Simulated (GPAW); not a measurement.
```
! title: CaO2 (I4/mmm): G0W0 with GPAW, start to end
! method: DFT, LDA, plane waves, PAW (and 1 further level or step)
! program: GPAW 26.7.0
! settings of one run: cutoff 600 eV, GPAW PAW setups 1.2.1 data release, 4×4×4 k-mesh, nbands 131
! cost: 4 runs, 70 s in all on 4 MPI ranks of Arm Neoverse V1, shared host (the runs of this entry)
! notes: The cell and positions are those that the Materials Project relaxed with its own functionals (PBE, PBE+U or r2SCAN), kept fixed. Only 3 of the mesh’s irreducible points were corrected, so a valley elsewhere could overtake. Bands and cutoff are finite, so the gap is not at the basis limit. The miss can reach some tenths of an eV and take either sign; the mesh is an error of its own. The 4×4×4 mesh is coarse for this cell, which bears on the long-range parts of exchange and screening.
! LDA gap: 2.73 eV, indirect
! G0W0 gap on the mesh: 5.90 eV
! G0W0 gap over the zone (rigid shift): 5.72 eV
! GW settings: 4×4×4 mesh, 56 bands, screening to 78 eV, Godby-Needs plasmon pole
! known limits: not at the basis limit; coarse k mesh
CELL_PARAMETERS angstrom
-1.64012 1.64012 3.35757
1.64012 -1.64012 3.35757
1.64012 1.64012 -3.35757
ATOMIC_POSITIONS crystal
Ca 0.50000 0.50000 0.00000
O 0.88795 0.88795 0.00000
O 0.11205 0.11205 0.00000
```

[Paths, hosts, dates, memory and timing lines, banners, echoed tables and standing remarks are left out of the program output.]

[Logs are printed without paths, hosts, clocks, repeated set-up lines and the standing remarks that a program may print on its own settings, such as how far it seeks lower states.]

[Runs of the session that timed out or met a known fault of the program may be left out.]

[Hosts, paths, dates, database ids (printed as entryN), source tags and the programs' standing remarks are cut or masked in the printed files.]
